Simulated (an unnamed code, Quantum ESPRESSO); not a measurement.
**TaC (Fm-3m): electron–phonon coupling with Quantum ESPRESSO**

Aim: mode couplings and λ of TaC (Fm-3m) by double-delta sums in Quantum ESPRESSO.

Main program and level: the unnamed code and Quantum ESPRESSO 7.5; DFT PBE, scalar-relativistic, plane waves, PAW, in the first sound run; inputs show where later runs differ.

### Step 1. The starting structure

It takes space group Fm-3m (No. 225, cubic). The conventional cell has a = 4.446 Å, b = 4.446 Å, c = 4.446 Å, α = 90.00°, β = 90.00°, γ = 90.00°. Ta has 6 C at 2.22 Å nearest. C has 6 Ta at 2.22 Å nearest. Farther neighbours are not listed.

### Step 2. Relaxing cell and atoms

Lattice constant and positions set the bands and the force constants, so the cell is relaxed first.

File input.yaml:

```yaml
crystal:
  lattice:
    - [0.0, 2.223, 2.223]
    - [2.223, 0.0, 2.223]
    - [2.223, 2.223, 0.0]
  atoms:
    - { symbol: Ta, position: [0.0, 0.0, 0.0] }
    - { symbol: C, position: [0.5, 0.5, 0.5] }
kpoints:
  mp_grid: { grid: [12, 12, 12] }
hamiltonian:
  xc: pbe
scf:
  occupations: { method: gaussian, width: 0.1 }
output:
  forces: true
  stress: true
  eigenvalues: true
relax:
  adjacent_minimum: "off"
  f_tol: 0.005
  max_steps: 80
  cell: { stress_tol: 0.05 }
```

Launch:

```bash
dft run input.yaml --threads 4 --pin off --max-ram 8192MiB --backend cpu --events-out ev --progress --plain --runs-dir out
```

Numbers of over 12 decimals in the logs are rounded to 6 here.

What it wrote:

```text
[the first part of the log is left out]
  E_hartree    = 190.118748
  E_xc         = -267.887201
  E_vxc        = -265.463151  (∫ρ·V_xc dr)
  E_paw        = -8495.811587  (= ΣΔE_a)
  E_vpaw       = -119.825557  (= ΣTr[D̂ρ^β])
  E_aug_tail   = 0.000165  (compensation charges beyond the density's cutoff)
  E_ewald      = -1546.788903
  E_smearing   = -0.005132  (= −TS)
  E_closure    = 0.000000  (closes the sum)
  Σ components = -10184.384774   (vs F -10184.384774, Δ=0.00e0)
--- Forces (eV/Å), atoms counted from 1 ---
  atom   1  Ta    -0.00000000     0.00000000     0.00000000
  atom   2  C      0.00000000    -0.00000000    -0.00000000
  max |Σ_I F_I| component: 4.67e-30 eV/Å
--- Stress (GPa, compression-positive) ---
        0.047584      -0.000000      -0.000000
       -0.000000       0.047584      -0.000000
       -0.000000      -0.000000       0.047584
  P = ⅓ Tr σ = 0.0476 GPa (0.476 kbar)
--- Band table (eV; the first three rows and the last of 72) ---
  k-point 0: bands = ["-49.0625", "-15.3336", "-15.3336", "-15.3336", "5.0240", "18.4213", "18.4213", "18.4213", "19.2452", "19.2452", "19.2452", "20.3752", "20.3752"]
  k-point 1: bands = ["-49.0597", "-15.3818", "-15.3385", "-15.3385", "5.2142", "17.4982", "17.8995", "17.8995", "18.9062", "18.9062", "19.7575", "21.6157", "21.6157"]
  k-point 2: bands = ["-49.0517", "-15.5112", "-15.3517", "-15.3517", "5.7596", "16.0491", "16.7059", "16.7059", "19.3584", "19.3584", "20.2453", "23.4640", "23.4640"]
  k-point 71: bands = ["-49.0047", "-15.7569", "-15.7569", "-15.5809", "7.9716", "14.4936", "14.7666", "14.7666", "21.3140", "21.3140", "23.7591", "24.6002", "25.9631"]
--- Relaxed structure (4 steps of the walk, 4 accepted, 1 SCFs on fresh bases) ---
  F+E_penalty+E_count = -10184.38477400 eV   max|allowed force component| = 3.188e-30 eV/Å   (the final SCF, on the basis selected at the relaxed cell)
  cell:  # Å, volume = 22.4132 Å³
    - [0, 2.237816, 2.237816]
    - [2.237816, 0, 2.237816]
    - [2.237816, 2.237816, 0]
  atoms:
    - { symbol: Ta, position: [0, 0, 0] }
    - { symbol: C, position: [0.5, 0.5, 0.5] }
```

It took 4.3 s on 4 threads of Arm Neoverse V1, shared host; peak memory 0.31 GiB; 9.7 s of CPU time.

Relaxation path:

| step | energy less that of the first step (eV) | largest force component (eV/Å) | pressure (GPa) | volume (Å³) |
| --- | --- | --- | --- | --- |
| 1 | 0.0000 | 0.0000 | 6.79 | 21.97 |
| 2 | -0.0051 | 0.0000 | -3.55 | 22.66 |
| 3 | -0.0083 | 0.0000 | -0.11 | 22.42 |
| 4 | -0.0084 | 0.0000 | 0.00 | 22.41 |
| 5 | -0.0093 | 0.0000 | 0.05 | 22.41 |

The log counts 1 steps on a newly chosen plane-wave basis, not all of them marked here; energy and pressure can jump at such steps.

| conventional cell, symmetrised | before | after | change |
| --- | --- | --- | --- |
| a (Å) | 4.446 | 4.476 | +0.7 % |
| b (Å) | 4.446 | 4.476 | +0.7 % |
| c (Å) | 4.446 | 4.476 | +0.7 % |
| volume (Å³/atom) | 10.99 | 11.21 | +2.0 % |

Final coordinates:

```xyz
2
Lattice="0.0000 2.2378 2.2378 2.2378 0.0000 2.2378 2.2378 2.2378 0.0000" Properties=species:S:1:pos:R:3 pbc="T T T"
Ta    0.0000    0.0000    0.0000
C     2.2378    2.2378    2.2378
```

This step gave:

| Property | Result |
| --- | --- |
| pressure | 0.04758 GPa |
| volume per atom | 11.21 Å³ |
| metallic on mesh | yes |
| gap on the k-mesh | 0 eV |

The largest force is now zero by symmetry and the largest stress component 0.048 GPa.

### Step 3. Ground state with pw.x

ph.x needs a tightly converged ground state on the same k mesh; the cell is that of the step before.

This step: DFT PBE, scalar-relativistic, plane waves, GBRV ultrasoft pseudopotentials (Quantum ESPRESSO 7.5).

File pw.in:

```
 &control
    calculation='scf',
    prefix='x',
    outdir='./tmp',
    pseudo_dir='./pseudo',
    tprnfor=.true.,
    tstress=.true.,
 /
 &system
    ibrav=0,
    nat=2,
    ntyp=2,
    ecutwfc=52.0,
    ecutrho=416.0,
    occupations='smearing',
    smearing='fd',
    degauss=0.00734986,
    nbnd=18,
 /
 &electrons
    conv_thr=1.0d-11,
    mixing_beta=0.5,
 /
ATOMIC_SPECIES
 Ta    180.9479  Ta.upf
 C      12.0110  C.upf
CELL_PARAMETERS angstrom
     0.000000000    2.237815973    2.237815973
     2.237815973    0.000000000    2.237815973
     2.237815973    2.237815973    0.000000000
ATOMIC_POSITIONS crystal
 Ta     0.000000000   0.000000000   0.000000000
 C      0.500000000   0.500000000   0.500000000
K_POINTS automatic
 12 12 12 0 0 0
```

Launch:

```bash
OMP_NUM_THREADS=1 mpirun -n 4 pw.x -nk 4 -in pw.in > pw.x.log
```

What it wrote:

```text
Program PWSCF v.7.5

     This program is part of the open-source Quantum ESPRESSO suite
     for quantum simulation of materials; please cite
         "P. Giannozzi et al., J. Phys.:Condens. Matter 21 395502 (2009);
         "P. Giannozzi et al., J. Phys.:Condens. Matter 29 465901 (2017);
         "P. Giannozzi et al., J. Chem. Phys. 152 154105 (2020);
     in publications or presentations arising from this work. More details at

     Message from routine setup:
     using ibrav=0 with symmetry is DISCOURAGED, use correct ibrav instead

     G-vector sticks info
     --------------------
     sticks:   dense  smooth     PW     G-vecs:    dense   smooth      PW
     Sum        1027     511    163                21595     7727    1411

     Using Slab Decomposition

     bravais-lattice index     =            0
     lattice parameter (alat)  =       5.9805  a.u.
     unit-cell volume          =     151.2515 (a.u.)^3
     number of atoms/cell      =            2
     number of atomic types    =            2
     number of electrons       =        17.00
     number of Kohn-Sham states=           18
     kinetic-energy cutoff     =      52.0000  Ry
     charge density cutoff     =     416.0000  Ry
     scf convergence threshold =      1.0E-11
     mixing beta               =       0.5000
     number of iterations used =            8  plain     mixing
     Exchange-correlation= SLA  PW   PBE  PBE
                           (   1   4   3   4   0   0   0)

     celldm(1)=   5.980510  celldm(2)=   0.000000  celldm(3)=   0.000000
     celldm(4)=   0.000000  celldm(5)=   0.000000  celldm(6)=   0.000000

     crystal axes: (cart. coord. in units of alat)
               a(1) = (   0.000000   0.707107   0.707107 )
               a(2) = (   0.707107   0.000000   0.707107 )
               a(3) = (   0.707107   0.707107   0.000000 )

     reciprocal axes: (cart. coord. in units 2 pi/alat)
               b(1) = ( -0.707107  0.707107  0.707107 )
               b(2) = (  0.707107 -0.707107  0.707107 )
               b(3) = (  0.707107  0.707107 -0.707107 )

     PseudoPot. # 1 for Ta read from file:
     ./pseudo/Ta.upf
     Pseudo is Ultrasoft + core correction, Zval = 13.0
     Using radial grid of  921 points,  7 beta functions with:
                l(1) =   0
                l(2) =   0
                l(3) =   1
                l(4) =   1
                l(5) =   2
                l(6) =   2
                l(7) =   3
     Q(r) pseudized with  6 coefficients,  rinner =    1.300   1.300   1.300
                                                       1.300   1.300   1.300
                                                       1.300

     PseudoPot. # 2 for C  read from file:
     ./pseudo/C.upf
     Pseudo is Ultrasoft + core correction, Zval =  4.0
     Using radial grid of  721 points,  4 beta functions with:
                l(1) =   0
                l(2) =   0
                l(3) =   1
                l(4) =   1
     Q(r) pseudized with  8 coefficients,  rinner =    1.100   1.100   1.100

     atomic species   valence    mass     pseudopotential
     Ta               13.00   180.94790     Ta( 1.00)
     C                 4.00    12.01100     C ( 1.00)

     48 Sym. Ops., with inversion, found

   Cartesian axes

     site n.     atom                  positions (alat units)
         1        Ta     tau(   1) = (   0.0000000   0.0000000   0.0000000  )
         2        C      tau(   2) = (   0.7071068   0.7071068   0.7071068  )

     number of k points=    72  Fermi-Dirac smearing, width (Ry)=  0.0073
                       cart. coord. in units 2pi/alat
        k(    1) = (   0.0000000   0.0000000   0.0000000), wk =   0.0011574
        k(    2) = (   0.0589256   0.0589256  -0.0589256), wk =   0.0092593
        k(    3) = (   0.1178511   0.1178511  -0.1178511), wk =   0.0092593
        k(    4) = (   0.1767767   0.1767767  -0.1767767), wk =   0.0092593
        k(    5) = (   0.2357023   0.2357023  -0.2357023), wk =   0.0092593
        k(    6) = (   0.2946278   0.2946278  -0.2946278), wk =   0.0092593
        k(    7) = (  -0.3535534  -0.3535534   0.3535534), wk =   0.0046296
        k(    8) = (   0.1178511   0.0000000  -0.0000000), wk =   0.0069444
        k(    9) = (   0.1767767   0.0589256  -0.0589256), wk =   0.0277778
        k(   10) = (   0.2357023   0.1178511  -0.1178511), wk =   0.0277778
        k(   11) = (   0.2946278   0.1767767  -0.1767767), wk =   0.0277778
        k(   12) = (   0.3535534   0.2357023  -0.2357023), wk =   0.0277778
        k(   13) = (  -0.2946278  -0.4124790   0.4124790), wk =   0.0277778
        k(   14) = (  -0.2357023  -0.3535534   0.3535534), wk =   0.0277778
        k(   15) = (  -0.1767767  -0.2946278   0.2946278), wk =   0.0277778
        k(   16) = (  -0.1178511  -0.2357023   0.2357023), wk =   0.0277778
[...]
k(   65) = (  -0.2357023  -0.4714045   0.7071068), wk =   0.0277778
        k(   66) = (  -0.1767767  -0.4124790   0.6481812), wk =   0.0555556
        k(   67) = (  -0.1178511  -0.3535534   0.5892557), wk =   0.0277778
        k(   68) = (  -0.1178511  -0.4714045   0.7071068), wk =   0.0277778
        k(   69) = (  -0.0589256  -0.4124790   0.6481812), wk =   0.0555556
        k(   70) = (   0.0000000  -0.3535534   0.5892557), wk =   0.0277778
        k(   71) = (  -0.7071068   0.2357023   0.0000000), wk =   0.0138889
        k(   72) = (  -0.7071068   0.3535534   0.0000000), wk =   0.0069444

     Dense  grid:    21595 G-vectors     FFT dimensions: (  40,  40,  40)

     Smooth grid:     7727 G-vectors     FFT dimensions: (  27,  27,  27)

     Initial potential from superposition of free atoms

     starting charge      16.9988, renormalised to      17.0000

     negative rho (up, down):  9.428E-02 0.000E+00
     Starting wfcs are   17 randomized atomic wfcs +    1 random wfcs

     Self-consistent Calculation

     iteration #  1     ecut=    52.00 Ry     beta= 0.50
     Davidson diagonalization with overlap
     ethr =  1.00E-02,  avg # of iterations =  4.2

     negative rho (up, down):  9.709E-02 0.000E+00

     total energy              =    -153.25628741 Ry
     estimated scf accuracy    <       0.56858954 Ry

     iteration #  2     ecut=    52.00 Ry     beta= 0.50
     Davidson diagonalization with overlap
     ethr =  3.34E-03,  avg # of iterations =  1.9

     negative rho (up, down):  9.855E-02 0.000E+00

     total energy              =    -153.42025813 Ry
     estimated scf accuracy    <       0.21816623 Ry

     iteration #  3     ecut=    52.00 Ry     beta= 0.50
[...]
20.1585  20.1585  20.7269  25.4062  25.4062  28.1423  32.3781  37.1268
    37.1697  37.1697

          k = 0.2357 0.2357-0.2357 (   956 PWs)   bands (ev):

   -49.0896 -15.8803 -15.4192 -15.4192   7.6169  13.1040  14.9330  14.9330
    21.1295  21.1295  21.4402  27.2693  27.2693  27.7202  32.8360  34.6847
    34.6847  38.3218

          k = 0.2946 0.2946-0.2946 (   951 PWs)   bands (ev):

   -49.0817 -15.9992 -15.4322 -15.4322   8.6938  11.8189  14.4755  14.4755
    22.0196  22.0196  22.4730  26.1822  28.7996  28.7996  32.7295  32.7295
    33.5046  40.6232

          k =-0.3536-0.3536 0.3536 (   960 PWs)   bands (ev):

   -49.0788 -16.0422 -15.4370 -15.4370   9.3655  11.0858  14.3220  14.3220
    22.4069  22.4069  23.3634  25.0119  29.5183  29.5183  31.8510  31.8510
    33.8615  42.6110

          k = 0.1179 0.0000-0.0000 (   945 PWs)   bands (ev):

   -49.1180 -15.4099 -15.3811 -15.3811   5.2737  17.1964  17.8746  17.8746
    18.1160  20.1249  20.1249  20.4873  22.3404  26.7115  30.1787  41.1446
    41.1446  43.1248

          k = 0.1768 0.0589-0.0589 (   941 PWs)   bands (ev):

[...]
39.3758  41.6377

          k = 0.2357 0.1179-0.1179 (   948 PWs)   bands (ev):

[...]
37.1488  39.6361

          k = 0.2946 0.1768-0.1768 (   957 PWs)   bands (ev):

[...]
35.3234  38.7183

          k = 0.3536 0.2357-0.2357 (   953 PWs)   bands (ev):

[...]
33.8990  40.2755

          k =-0.2946-0.4125 0.4125 (   962 PWs)   bands (ev):

[...]
33.6963  42.0791

          k =-0.2357-0.3536 0.3536 (   952 PWs)   bands (ev):

[...]
33.5509  41.5833

          k =-0.1768-0.2946 0.2946 (   951 PWs)   bands (ev):

[...]
34.5557  39.5640

          k =-0.1179-0.2357 0.2357 (   951 PWs)   bands (ev):

[...]
37.1427  38.2422

          k =-0.0589-0.1768 0.1768 (   947 PWs)   bands (ev):

[...]
k =-0.0000-0.1179 0.1179 (   939 PWs)   bands (ev):

[...]
k = 0.2357 0.0000-0.0000 (   950 PWs)   bands (ev):

[...]
k = 0.2946 0.0589-0.0589 (   955 PWs)   bands (ev):

[...]
k = 0.3536 0.1179-0.1179 (   953 PWs)   bands (ev):

[...]
k = 0.4125 0.1768-0.1768 (   959 PWs)   bands (ev):

[...]
k =-0.2357-0.4714 0.4714 (   958 PWs)   bands (ev):

[...]
k =-0.1768-0.4125 0.4125 (   959 PWs)   bands (ev):

[...]
k =-0.1179-0.3536 0.3536 (   961 PWs)   bands (ev):

[...]
k =-0.0589-0.2946 0.2946 (   956 PWs)   bands (ev):

[...]
k = 0.0000-0.2357 0.2357 (   949 PWs)   bands (ev):

[...]
k = 0.3536 0.0000 0.0000 (   950 PWs)   bands (ev):

[...]
k = 0.4125 0.0589-0.0589 (   967 PWs)   bands (ev):

[...]
k = 0.4714 0.1179-0.1179 (   965 PWs)   bands (ev):

[...]
k =-0.1768-0.5303 0.5303 (   963 PWs)   bands (ev):

[...]
k =-0.1179-0.4714 0.4714 (   955 PWs)   bands (ev):

[...]
k =-0.0589-0.4125 0.4125 (   960 PWs)   bands (ev):

[...]
k = 0.0000-0.3536 0.3536 (   959 PWs)   bands (ev):

[...]
k = 0.4714 0.0000-0.0000 (   962 PWs)   bands (ev):

[...]
k = 0.5303 0.0589-0.0589 (   966 PWs)   bands (ev):

[...]
k =-0.1179-0.5893 0.5893 (   966 PWs)   bands (ev):

[...]
k =-0.0589-0.5303 0.5303 (   959 PWs)   bands (ev):

[...]
k = 0.5893 0.0000-0.0000 (   962 PWs)   bands (ev):

[...]
k = 0.0000-0.5893 0.5893 (   961 PWs)   bands (ev):

[...]
k =-0.7071 0.0000 0.0000 (   982 PWs)   bands (ev):

[...]
k = 0.2357 0.1179 0.0000 (   956 PWs)   bands (ev):

[...]
k = 0.2946 0.1768-0.0589 (   952 PWs)   bands (ev):

[...]
k = 0.3536 0.2357-0.1179 (   957 PWs)   bands (ev):

[...]
k = 0.3536 0.1179 0.0000 (   957 PWs)   bands (ev):

[...]
k = 0.4125 0.1768-0.0589 (   957 PWs)   bands (ev):

[...]
k = 0.0000-0.2357 0.3536 (   952 PWs)   bands (ev):

[...]
k = 0.4714 0.1179-0.0000 (   957 PWs)   bands (ev):

[...]
k =-0.1179-0.5893 0.7071 (   969 PWs)   bands (ev):

[...]
k =-0.0589-0.5303 0.6482 (   963 PWs)   bands (ev):

[...]
k =-0.0000-0.4714 0.5893 (   956 PWs)   bands (ev):

[...]
k =-0.7071 0.1179-0.0000 (   962 PWs)   bands (ev):

[...]
k =-0.2357-0.4714 0.7071 (   958 PWs)   bands (ev):

[...]
36.4423  39.2294

          k =-0.1768-0.4125 0.6482 (   956 PWs)   bands (ev):

[...]
35.8699  39.7329

          k =-0.1179-0.3536 0.5893 (   952 PWs)   bands (ev):

[...]
35.2113  40.4397

          k =-0.1179-0.4714 0.7071 (   965 PWs)   bands (ev):

[...]
36.4253  39.7269

          k =-0.0589-0.4125 0.6482 (   958 PWs)   bands (ev):

   -49.0654 -15.8405 -15.7410 -15.5861   7.9894  14.0298  14.7896  15.1899
    20.4352  21.9948  23.7228  24.9463  26.2160  31.3551  32.1190  33.4727
    36.0940  39.7652

          k = 0.0000-0.3536 0.5893 (   955 PWs)   bands (ev):

   -49.0664 -15.8194 -15.7671 -15.5646   8.1284  13.6200  14.7679  15.1518
    21.2046  21.2538  23.7228  25.0177  26.5981  31.9340  32.0928  32.6603
    36.0813  39.3396

          k =-0.7071 0.2357 0.0000 (   956 PWs)   bands (ev):

   -49.0644 -15.8779 -15.6951 -15.6093   7.7307  14.8359  14.8716  15.1995
    19.7756  22.6897  23.7615  24.2057  26.1936  30.3448  31.9095  34.5166
    36.7967  39.4659

          k =-0.7071 0.3536 0.0000 (   952 PWs)   bands (ev):

   -49.0644 -15.7871 -15.7871 -15.6118   7.9862  14.4894  14.7685  14.7685
    21.3127  21.3127  23.7645  24.5928  25.9737  32.0420  32.9476  32.9476
    35.7667  39.7901

     the Fermi energy is    19.7159 ev

!    total energy              =    -153.46098915 Ry
     estimated scf accuracy    <          3.4E-13 Ry
     smearing contrib. (-TS)   =      -0.00171944 Ry
     internal energy E=F+TS    =    -153.45926971 Ry

     The total energy is F=E-TS. E is the sum of the following terms:
     one-electron contribution =      -7.92180236 Ry
     hartree contribution      =      14.10028288 Ry
     xc contribution           =     -45.95086281 Ry
     ewald contribution        =    -113.68688742 Ry

     convergence has been achieved in  11 iterations

     negative rho (up, down):  1.010E-01 0.000E+00

     Forces acting on atoms (cartesian axes, Ry/au):

     atom    1 type  1   force =    -0.00000000    0.00000000    0.00000000
     atom    2 type  2   force =    -0.00000000    0.00000000    0.00000000

     Total force =     0.000000     Total SCF correction =     0.000000

     Computing stress (Cartesian axis) and pressure

     negative rho (up, down):  1.010E-01 0.000E+00
          total   stress  (Ry/bohr**3)                   (kbar)     P=       -0.25
  -0.00000167   0.00000000   0.00000000           -0.25        0.00        0.00
   0.00000000  -0.00000167   0.00000000            0.00       -0.25        0.00
   0.00000000   0.00000000  -0.00000167            0.00        0.00       -0.25

     Writing all to output data dir ./tmp/x.save/ :
     XML data file, charge density, pseudopotentials, collected wavefunctions

   JOB DONE.
```

This step gave:

```
pressure : -0.02500 GPa
```

With these potentials, mesh and smearing the cell is at -0.025 GPa.

(Part 1 of 5 ends here.)

[Logs are printed without paths, hosts, clocks, repeated set-up lines and the standing remarks that a program may print on its own settings, such as how far it seeks lower states.]

[Hosts, paths, dates, database ids (printed as entryN), source tags and the programs' standing remarks are cut or masked in the printed files.]
